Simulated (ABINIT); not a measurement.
# BAs (F-43m): a self-consistent loop beyond G0W0, cycle by cycle, part 2 of 3

How far does self-consistency move the gap of BAs (F-43m)?

ABINIT 10.8.3; LDA and many-body steps on it, plane waves. Known limits of the many-body steps: not at the basis limit; no spin-orbit coupling; coarse k mesh.

So far. Step 4 (G0W0): The gap on the mesh goes from 1.35 eV to 1.95 eV, a correction of +0.60 eV. Step 5 (QSGW, cycle 1): Against G0W0 in ABINIT (4×4×4 mesh, 64 bands, screening to 166 eV, Godby-Needs plasmon pole), the gap moves by +0.124 eV.

### Step 6. Screening, 4×4×4 mesh, 64 bands, screening to 166 eV

This step: RPA screening on LDA, plane waves, norm-conserving pseudopotentials.

Input file run.abi:

```
acell 3*1.0 Angstrom
rprim 
  -0.000000000000 2.388500000000 2.388500000000
  2.388500000000 -0.000000000000 2.388500000000
  2.388500000000 2.388500000000 -0.000000000000
ntypat 2
znucl 5 33
natom 2
typat 1 2
xred 
  0.000000000000 0.000000000000 0.000000000000
  0.250000000000 0.250000000000 0.250000000000
pp_dirpath "pseudos"
pseudos "B.upf, As.upf"
ecut 44
ngkpt 4 4 4
nshiftk 1
shiftk 0 0 0
kptopt 1
chksymbreak 0
istwfk *1
occopt 1
irdwfk 1
optdriver 3
nband 64
ecuteps 6.1
inclvkb 2
awtr 1
symchi 1
gwcalctyp 28
mbpt_sciss 1.050 eV
nqptdm 1
qptdm 
  0 0 0
indata_prefix "in"
outdata_prefix "out"
tmpdata_prefix "tmp"
```

Started as:

```console
$ OMP_NUM_THREADS=1 mpirun -n 4 abinit run.abi > log
```

Log:

```text
.Version 10.8.3 of ABINIT. v10.8.2 released Aug 2026.

 Symmetries : space group F-4 3 m (#216); Bravais cF (face-center cubic)
[... echo of the input left out ...]
== DATASET  1 ==================================================================
-   mpi_nproc: 4, omp_nthreads: 1 (-1 if OMP is not activated)

--- !DatasetInfo
iteration_state: {dtset: 1, }
dimensions: {natom: 2, nkpt: 8, mband: 64, nsppol: 1, nspinor: 1, nspden: 1, mpw: 2637, }
cutoff_energies: {ecut:  44.0, pawecutdg:  -1.0, }
electrons: {nelect:   2.60000000E+01, charge:   0.00000000E+00, occopt:   1.00000000E+00, tsmear:   1.00000000E-02, }

 SCREENING: Calculation of the susceptibility and dielectric matrices

 Based on a program developped by R.W. Godby, V. Olevano, G. Onida, and L. Reining.
 Incorporated in ABINIT by V. Olevano, G.-M. Rignanese, and M. Torrent.
.Using double precision arithmetic ; gwpc =  8

[... cell and pseudopotentials left out ...]
--------------------------------------------------------------------------------

 ==== K-mesh for the wavefunctions ====
 Number of points in the irreducible wedge :     8
[... list of points left out ...]
 Together with 24 symmetry operations and time-reversal symmetry
 yields    64 points in the full Brillouin Zone.

 ==== Q-mesh for the screening function ====
 Number of points in the irreducible wedge :     8
[... list of points left out ...]
 Together with 24 symmetry operations and time-reversal symmetry
 yields    64 points in the full Brillouin Zone.

 setmesh: FFT mesh size selected  =    25x   25x   25
          total number of points  =        15625

 vcoul_init : cutoff-mode = AUXILIARY_FUNCTION
 q-points for optical limit:   1
     1)      0.000010    0.000020    0.000030

 Dielectric matrix will be calculated only for some
 selected q points provided by the user through the input variables
 nqptdm and qptdm

- screening: taking advantage of time-reversal symmetry
- Maximum band index for partially occupied states nbvw = 13
- Remaining bands to be divided among processors   nbcw = 51
- Number of bands treated by each node ~12

 rdqps: reading QP wavefunctions of the previous step
        looking for file in_QPS
 file not found, 1st iteration initialized with KS eigenelements

 screening : performing a first self-consistency
 update of the energies in W by a scissor operator
 applying a scissor operator of [eV] :   1.050

 Number of electrons calculated from density =   26.0000; Expected =   26.0000
 average of density, n =  0.141374
 r_s =    1.1908
 omega_plasma =   36.2695 [eV]

 calculating chi0 at frequencies [eV] :
  1    0.000000E+00    0.000000E+00
  2    0.000000E+00    3.626946E+01

--------------------------------------------------------------------------------
  q-point number  1        q = ( 0.000000, 0.000000, 0.000000) [r.l.u.]
--------------------------------------------------------------------------------
[... chi0 elements left out ...]
 For q-point:  0.000010 0.000020 0.000030
  dielectric constant =  11.9952
  dielectric constant without local fields =  12.9950

  Average fulfillment of the sum rule on Im[epsilon] for q-point    1 :     37.92  [%]
[... wings left out ...]
== END DATASET(S) ==============================================================
================================================================================

 -outvars: echo values of variables after computation  --------
           etotal      0.0000000000E+00
            nband          64
             nkpt           8
          spgroup         216
 [... the other variables as echoed above ...]

 Calculation completed.
```

The job ended after 3.6 s (4 MPI ranks of Arm Neoverse V1, shared host; peak memory 0.45 GiB; 14 s of CPU time).

Numbers from this step:

| Quantity | Value |
| --- | --- |
| ε∞ with local fields, on this mesh, along the program's q direction | 12.00 |
| the same without local fields | 12.99 |
| plasma frequency | 36.27 eV |
| plane waves in the screening matrix | 137 |

This screening uses the functional's bands under a rigid shift, the mean opening of the cycle before.

### Step 7. Screening, 4×4×4 mesh, 64 bands, screening to 166 eV

This step: RPA screening on LDA from quasiparticle energies and orbitals, plane waves, norm-conserving pseudopotentials.

Changes to run.abi since step 6:

```diff
@@ -29,7 +29,13 @@
 symchi 1
+irdqps 1
 gwcalctyp 28
-mbpt_sciss 1.050 eV
-nqptdm 1
+nqptdm 7
 qptdm 
-  0 0 0
+  0.2500000000 0.0000000000 0.0000000000
+  0.5000000000 0.0000000000 0.0000000000
+  0.2500000000 0.2500000000 0.0000000000
+  0.5000000000 0.2500000000 0.0000000000
+  -0.2500000000 0.2500000000 0.0000000000
+  0.5000000000 0.5000000000 0.0000000000
+  -0.2500000000 0.5000000000 0.2500000000
 indata_prefix "in"
```

Input file mrgscr.stdin:

```
2
merged
q0_SCR
out_SCR
1
```

Started as:

```console
$ OMP_NUM_THREADS=1 mpirun -n 4 abinit run.abi > log; mrgscr < mrgscr.stdin
```

Log:

```text
.Version 10.8.3 of ABINIT. v10.8.2 released Aug 2026.

 Symmetries : space group F-4 3 m (#216); Bravais cF (face-center cubic)
[... echo of the input left out ...]
== DATASET  1 ==================================================================
-   mpi_nproc: 4, omp_nthreads: 1 (-1 if OMP is not activated)

--- !DatasetInfo
iteration_state: {dtset: 1, }
dimensions: {natom: 2, nkpt: 8, mband: 64, nsppol: 1, nspinor: 1, nspden: 1, mpw: 2637, }
cutoff_energies: {ecut:  44.0, pawecutdg:  -1.0, }
[...]
q-point number  1        q = ( 0.250000, 0.000000, 0.000000) [r.l.u.]
--------------------------------------------------------------------------------
[... chi0 elements left out ...]
  Average fulfillment of the sum rule on Im[epsilon] for q-point    2 :     47.08  [%]

--------------------------------------------------------------------------------
  q-point number  2        q = ( 0.500000, 0.000000, 0.000000) [r.l.u.]
--------------------------------------------------------------------------------
[... chi0 elements left out ...]
  Average fulfillment of the sum rule on Im[epsilon] for q-point    3 :     42.93  [%]

 [... 5 further q-points ...]
```

Wall time 9.2 s (4 MPI ranks); peak memory 0.49 GiB; 37 s of CPU time.

Numbers from this step:

```yaml
plasma_frequency: 36.27 eV
plane_waves_in_the_screening_matrix: 137
```

This screening reads the quasiparticle levels of the cycle before.

### Step 8. QSGW, cycle 2

The corrected levels of the last cycle go back in.

This step: QSGW on LDA, plane waves, norm-conserving pseudopotentials.

Changes to run.abi since step 7:

```diff
@@ -23,12 +23,10 @@
 irdwfk 1
-optdriver 3
+optdriver 4
 nband 64
-ecuteps 6.1
-inclvkb 2
-awtr 1
-symchi 1
-irdqps 1
 gwcalctyp 28
-nqptdm 7
-qptdm 
+ecutsigx 44
+symsigma 0
+nkptgw 8
+kptgw 
+  0.0000000000 0.0000000000 0.0000000000
   0.2500000000 0.0000000000 0.0000000000
@@ -40,2 +38,16 @@
   -0.2500000000 0.5000000000 0.2500000000
+bdgw 
+  11 23
+  11 23
+  11 23
+  11 23
+  11 23
+  11 23
+  11 23
+  11 23
+ecuteps 6.1
+irdscr 1
+ppmodel 1
+irdqps 1
+rhoqpmix 0.3
 indata_prefix "in"
```

Started as:

```console
$ OMP_NUM_THREADS=1 mpirun -n 4 abinit run.abi > log
```

Log:

```text
.Version 10.8.3 of ABINIT. v10.8.2 released Aug 2026.

 Symmetries : space group F-4 3 m (#216); Bravais cF (face-center cubic)
[... echo of the input left out ...]
== DATASET  1 ==================================================================
-   mpi_nproc: 4, omp_nthreads: 1 (-1 if OMP is not activated)

--- !DatasetInfo
iteration_state: {dtset: 1, }
dimensions: {natom: 2, nkpt: 8, mband: 64, nsppol: 1, nspinor: 1, nspden: 1, mpw: 2637, }
cutoff_energies: {ecut:  44.0, pawecutdg:  -1.0, }
[...]
.  kptgw no:  3; Maximum DeltaE = (   0.025   0.000) for band index: 12
[...]
.  kptgw no:  7; Maximum DeltaE = (   0.020  -0.000) for band index: 13
.  kptgw no:  8; Maximum DeltaE = (  -0.005  -0.001) for band index: 12

== END DATASET(S) ==============================================================
================================================================================

 -outvars: echo values of variables after computation  --------
           etotal      0.0000000000E+00
            nband          64
             nkpt           8
          spgroup         216
 [... the other variables as echoed above ...]

 Calculation completed.
```

It took 68 s on 4 MPI ranks; peak memory 0.96 GiB.

This step gave:

- quasiparticle gap on the mesh: 2.101 eV
- gap of the density functional on the mesh: 1.346 eV
- k of the valence top: 0, 0, 0
- k of the conduction bottom: 0.5, 0.5, 0
- least direct quasiparticle gap on the computed points: 4.404 eV

Against the cycle before, the gap moves by +0.031 eV.

### Step 9. Screening, 4×4×4 mesh, 64 bands, screening to 166 eV

This step: RPA screening on LDA, plane waves, norm-conserving pseudopotentials.

Input file run.abi:

```
acell 3*1.0 Angstrom
rprim 
  -0.000000000000 2.388500000000 2.388500000000
  2.388500000000 -0.000000000000 2.388500000000
  2.388500000000 2.388500000000 -0.000000000000
ntypat 2
znucl 5 33
natom 2
typat 1 2
xred 
  0.000000000000 0.000000000000 0.000000000000
  0.250000000000 0.250000000000 0.250000000000
pp_dirpath "pseudos"
pseudos "B.upf, As.upf"
ecut 44
ngkpt 4 4 4
nshiftk 1
shiftk 0 0 0
kptopt 1
chksymbreak 0
istwfk *1
occopt 1
irdwfk 1
optdriver 3
nband 64
ecuteps 6.1
inclvkb 2
awtr 1
symchi 1
gwcalctyp 28
mbpt_sciss 1.087 eV
nqptdm 1
qptdm 
  0 0 0
indata_prefix "in"
outdata_prefix "out"
tmpdata_prefix "tmp"
```

Log:

```text
.Version 10.8.3 of ABINIT. v10.8.2 released Aug 2026.

 Symmetries : space group F-4 3 m (#216); Bravais cF (face-center cubic)
[... echo of the input left out ...]
== DATASET  1 ==================================================================
-   mpi_nproc: 4, omp_nthreads: 1 (-1 if OMP is not activated)

--- !DatasetInfo
iteration_state: {dtset: 1, }
dimensions: {natom: 2, nkpt: 8, mband: 64, nsppol: 1, nspinor: 1, nspden: 1, mpw: 2637, }
cutoff_energies: {ecut:  44.0, pawecutdg:  -1.0, }
[...]
[... chi0 elements left out ...]
 For q-point:  0.000010 0.000020 0.000030
  dielectric constant =  11.9316
  dielectric constant without local fields =  12.9218

  Average fulfillment of the sum rule on Im[epsilon] for q-point    1 :     37.96  [%]
[... wings left out ...]
== END DATASET(S) ==============================================================
================================================================================

 -outvars: echo values of variables after computation  --------
           etotal      0.0000000000E+00
            nband          64
             nkpt           8
          spgroup         216
 [... the other variables as echoed above ...]

 Calculation completed.
```

It took 3.6 s on 4 MPI ranks; peak memory 0.44 GiB; 14 s of CPU time.

Numbers from this step:

```yaml
eps_infinity_with_local_fields_on_this_mesh_along_the_program_s_q_direction: 11.93
the_same_without_local_fields: 12.92
plasma_frequency: 36.27 eV
plane_waves_in_the_screening_matrix: 137
```

This screening uses the functional's bands under a rigid shift, the mean opening of the cycle before.

### Step 10. Screening, 4×4×4 mesh, 64 bands, screening to 166 eV

This step: RPA screening on LDA from quasiparticle energies and orbitals, plane waves, norm-conserving pseudopotentials.

Changes to run.abi since step 9:

```diff
@@ -29,7 +29,13 @@
 symchi 1
+irdqps 1
 gwcalctyp 28
-mbpt_sciss 1.087 eV
-nqptdm 1
+nqptdm 7
 qptdm 
-  0 0 0
+  0.2500000000 0.0000000000 0.0000000000
+  0.5000000000 0.0000000000 0.0000000000
+  0.2500000000 0.2500000000 0.0000000000
+  0.5000000000 0.2500000000 0.0000000000
+  -0.2500000000 0.2500000000 0.0000000000
+  0.5000000000 0.5000000000 0.0000000000
+  -0.2500000000 0.5000000000 0.2500000000
 indata_prefix "in"
```

mrgscr.stdin is that of step 7.

Started as:

```console
$ OMP_NUM_THREADS=1 mpirun -n 4 abinit run.abi > log; mrgscr < mrgscr.stdin
```

Log:

```text
.Version 10.8.3 of ABINIT. v10.8.2 released Aug 2026.

 Symmetries : space group F-4 3 m (#216); Bravais cF (face-center cubic)
[... echo of the input left out ...]
== DATASET  1 ==================================================================
-   mpi_nproc: 4, omp_nthreads: 1 (-1 if OMP is not activated)

--- !DatasetInfo
iteration_state: {dtset: 1, }
dimensions: {natom: 2, nkpt: 8, mband: 64, nsppol: 1, nspinor: 1, nspden: 1, mpw: 2637, }
cutoff_energies: {ecut:  44.0, pawecutdg:  -1.0, }
[...]
q-point number  1        q = ( 0.250000, 0.000000, 0.000000) [r.l.u.]
--------------------------------------------------------------------------------
[... chi0 elements left out ...]
  Average fulfillment of the sum rule on Im[epsilon] for q-point    2 :     47.17  [%]

--------------------------------------------------------------------------------
  q-point number  2        q = ( 0.500000, 0.000000, 0.000000) [r.l.u.]
--------------------------------------------------------------------------------
[... chi0 elements left out ...]
  Average fulfillment of the sum rule on Im[epsilon] for q-point    3 :     43.04  [%]

 [... 5 further q-points ...]
```

It took 9.3 s on 4 MPI ranks; peak memory 0.49 GiB; 37 s of CPU time.

Numbers from this step:

| Item | Value |
| --- | --- |
| plasma frequency | 36.27 eV |
| plane waves in the screening matrix | 137 |

This screening reads the quasiparticle levels of the cycle before.

### Step 11. QSGW, cycle 3

This step: QSGW on LDA, plane waves, norm-conserving pseudopotentials.

Changes to run.abi since step 10:

```diff
@@ -23,12 +23,10 @@
 irdwfk 1
-optdriver 3
+optdriver 4
 nband 64
-ecuteps 6.1
-inclvkb 2
-awtr 1
-symchi 1
-irdqps 1
 gwcalctyp 28
-nqptdm 7
-qptdm 
+ecutsigx 44
+symsigma 0
+nkptgw 8
+kptgw 
+  0.0000000000 0.0000000000 0.0000000000
   0.2500000000 0.0000000000 0.0000000000
@@ -40,2 +38,16 @@
   -0.2500000000 0.5000000000 0.2500000000
+bdgw 
+  11 23
+  11 23
+  11 23
+  11 23
+  11 23
+  11 23
+  11 23
+  11 23
+ecuteps 6.1
+irdscr 1
+ppmodel 1
+irdqps 1
+rhoqpmix 0.3
 indata_prefix "in"
```

Started as:

```console
$ OMP_NUM_THREADS=1 mpirun -n 4 abinit run.abi > log
```

Log:

```text
.Version 10.8.3 of ABINIT. v10.8.2 released Aug 2026.

 Symmetries : space group F-4 3 m (#216); Bravais cF (face-center cubic)
[... echo of the input left out ...]
== DATASET  1 ==================================================================
-   mpi_nproc: 4, omp_nthreads: 1 (-1 if OMP is not activated)

--- !DatasetInfo
iteration_state: {dtset: 1, }
dimensions: {natom: 2, nkpt: 8, mband: 64, nsppol: 1, nspinor: 1, nspden: 1, mpw: 2637, }
cutoff_energies: {ecut:  44.0, pawecutdg:  -1.0, }
[...]
.  kptgw no:  6; Maximum DeltaE = (   0.018   0.000) for band index: 13
.  kptgw no:  7; Maximum DeltaE = (   0.010  -0.000) for band index: 13
.  kptgw no:  8; Maximum DeltaE = (   0.004  -0.001) for band index: 12

== END DATASET(S) ==============================================================
================================================================================

 -outvars: echo values of variables after computation  --------
           etotal      0.0000000000E+00
            nband          64
             nkpt           8
          spgroup         216
 [... the other variables as echoed above ...]

 Calculation completed.
```

The job ended after 70 s (4 MPI ranks; peak memory 0.96 GiB).

This step gave:

* quasiparticle gap on the mesh: 2.089 eV
* gap of the density functional on the mesh: 1.346 eV
* k of the valence top: 0, 0, 0
* k of the conduction bottom: 0.5, 0.5, 0
* least direct quasiparticle gap on the computed points: 4.385 eV

Against the cycle before, the gap moves by −0.012 eV.

### Step 12. Screening, 4×4×4 mesh, 64 bands, screening to 166 eV

This step: RPA screening on LDA, plane waves, norm-conserving pseudopotentials.

Input file run.abi:

```
acell 3*1.0 Angstrom
rprim 
  -0.000000000000 2.388500000000 2.388500000000
  2.388500000000 -0.000000000000 2.388500000000
  2.388500000000 2.388500000000 -0.000000000000
ntypat 2
znucl 5 33
natom 2
typat 1 2
xred 
  0.000000000000 0.000000000000 0.000000000000
  0.250000000000 0.250000000000 0.250000000000
pp_dirpath "pseudos"
pseudos "B.upf, As.upf"
ecut 44
ngkpt 4 4 4
nshiftk 1
shiftk 0 0 0
kptopt 1
chksymbreak 0
istwfk *1
occopt 1
irdwfk 1
optdriver 3
nband 64
ecuteps 6.1
inclvkb 2
awtr 1
symchi 1
gwcalctyp 28
mbpt_sciss 1.096 eV
nqptdm 1
qptdm 
  0 0 0
indata_prefix "in"
outdata_prefix "out"
tmpdata_prefix "tmp"
```

Log:

```text
.Version 10.8.3 of ABINIT. v10.8.2 released Aug 2026.

 Symmetries : space group F-4 3 m (#216); Bravais cF (face-center cubic)
[... echo of the input left out ...]
== DATASET  1 ==================================================================
-   mpi_nproc: 4, omp_nthreads: 1 (-1 if OMP is not activated)

--- !DatasetInfo
iteration_state: {dtset: 1, }
dimensions: {natom: 2, nkpt: 8, mband: 64, nsppol: 1, nspinor: 1, nspden: 1, mpw: 2637, }
cutoff_energies: {ecut:  44.0, pawecutdg:  -1.0, }
[...]
[... chi0 elements left out ...]
 For q-point:  0.000010 0.000020 0.000030
  dielectric constant =  11.9162
  dielectric constant without local fields =  12.9041

  Average fulfillment of the sum rule on Im[epsilon] for q-point    1 :     37.96  [%]
[... wings left out ...]
== END DATASET(S) ==============================================================
================================================================================

 -outvars: echo values of variables after computation  --------
           etotal      0.0000000000E+00
            nband          64
             nkpt           8
          spgroup         216
 [... the other variables as echoed above ...]

 Calculation completed.
```

Run time: 3.7 s. Hardware: 4 MPI ranks; peak memory 0.44 GiB.

This step gave:

```
ε∞ with local fields, on this mesh, along the program's q direction : 11.92
the same without local fields                                       : 12.90
plasma frequency                                                    : 36.27 eV
plane waves in the screening matrix                                 : 137
```

This screening uses the functional's bands under a rigid shift, the mean opening of the cycle before.

### Step 13. Screening, 4×4×4 mesh, 64 bands, screening to 166 eV

This step: RPA screening on LDA from quasiparticle energies and orbitals, plane waves, norm-conserving pseudopotentials.

Changes to run.abi since step 12:

```diff
@@ -29,7 +29,13 @@
 symchi 1
+irdqps 1
 gwcalctyp 28
-mbpt_sciss 1.096 eV
-nqptdm 1
+nqptdm 7
 qptdm 
-  0 0 0
+  0.2500000000 0.0000000000 0.0000000000
+  0.5000000000 0.0000000000 0.0000000000
+  0.2500000000 0.2500000000 0.0000000000
+  0.5000000000 0.2500000000 0.0000000000
+  -0.2500000000 0.2500000000 0.0000000000
+  0.5000000000 0.5000000000 0.0000000000
+  -0.2500000000 0.5000000000 0.2500000000
 indata_prefix "in"
```

mrgscr.stdin is that of step 10.

Started as:

```console
$ OMP_NUM_THREADS=1 mpirun -n 4 abinit run.abi > log; mrgscr < mrgscr.stdin
```

Log:

```text
.Version 10.8.3 of ABINIT. v10.8.2 released Aug 2026.

 Symmetries : space group F-4 3 m (#216); Bravais cF (face-center cubic)
[... echo of the input left out ...]
== DATASET  1 ==================================================================
-   mpi_nproc: 4, omp_nthreads: 1 (-1 if OMP is not activated)

--- !DatasetInfo
iteration_state: {dtset: 1, }
dimensions: {natom: 2, nkpt: 8, mband: 64, nsppol: 1, nspinor: 1, nspden: 1, mpw: 2637, }
cutoff_energies: {ecut:  44.0, pawecutdg:  -1.0, }
[...]
q-point number  1        q = ( 0.250000, 0.000000, 0.000000) [r.l.u.]
--------------------------------------------------------------------------------
[... chi0 elements left out ...]
  Average fulfillment of the sum rule on Im[epsilon] for q-point    2 :     47.15  [%]

--------------------------------------------------------------------------------
  q-point number  2        q = ( 0.500000, 0.000000, 0.000000) [r.l.u.]
--------------------------------------------------------------------------------
[... chi0 elements left out ...]
  Average fulfillment of the sum rule on Im[epsilon] for q-point    3 :     43.03  [%]

 [... 5 further q-points ...]
```

It took 9.4 s on 4 MPI ranks; peak memory 0.49 GiB; 37 s of CPU time.

Numbers from this step:

- plasma frequency: 36.27 eV
- plane waves in the screening matrix: 137

This screening reads the quasiparticle levels of the cycle before.

(Continued in part 3 of 3.)

[Paths, hosts, dates, memory and timing lines, banners, echoed tables and standing remarks are left out of the program output.]

[Logs are printed without paths, hosts, clocks, repeated set-up lines and the standing remarks that a program may print on its own settings, such as how far it seeks lower states.]

[Runs of the session that timed out or met a known fault of the program may be left out.]

[Hosts, paths, dates, database ids (printed as entryN), source tags and the programs' standing remarks are cut or masked in the printed files.]

[G0W0 gaps are taken among the corrected bands and points alone; a level outside them can change the order at an edge.]

[Where the unnamed code stands beside ABINIT at settings called matched, ABINIT's density can come from a denser mesh and the files from another edition; pairs whose starting gaps differed by over 0.03 eV were left out, so agreement reads better than it is.]
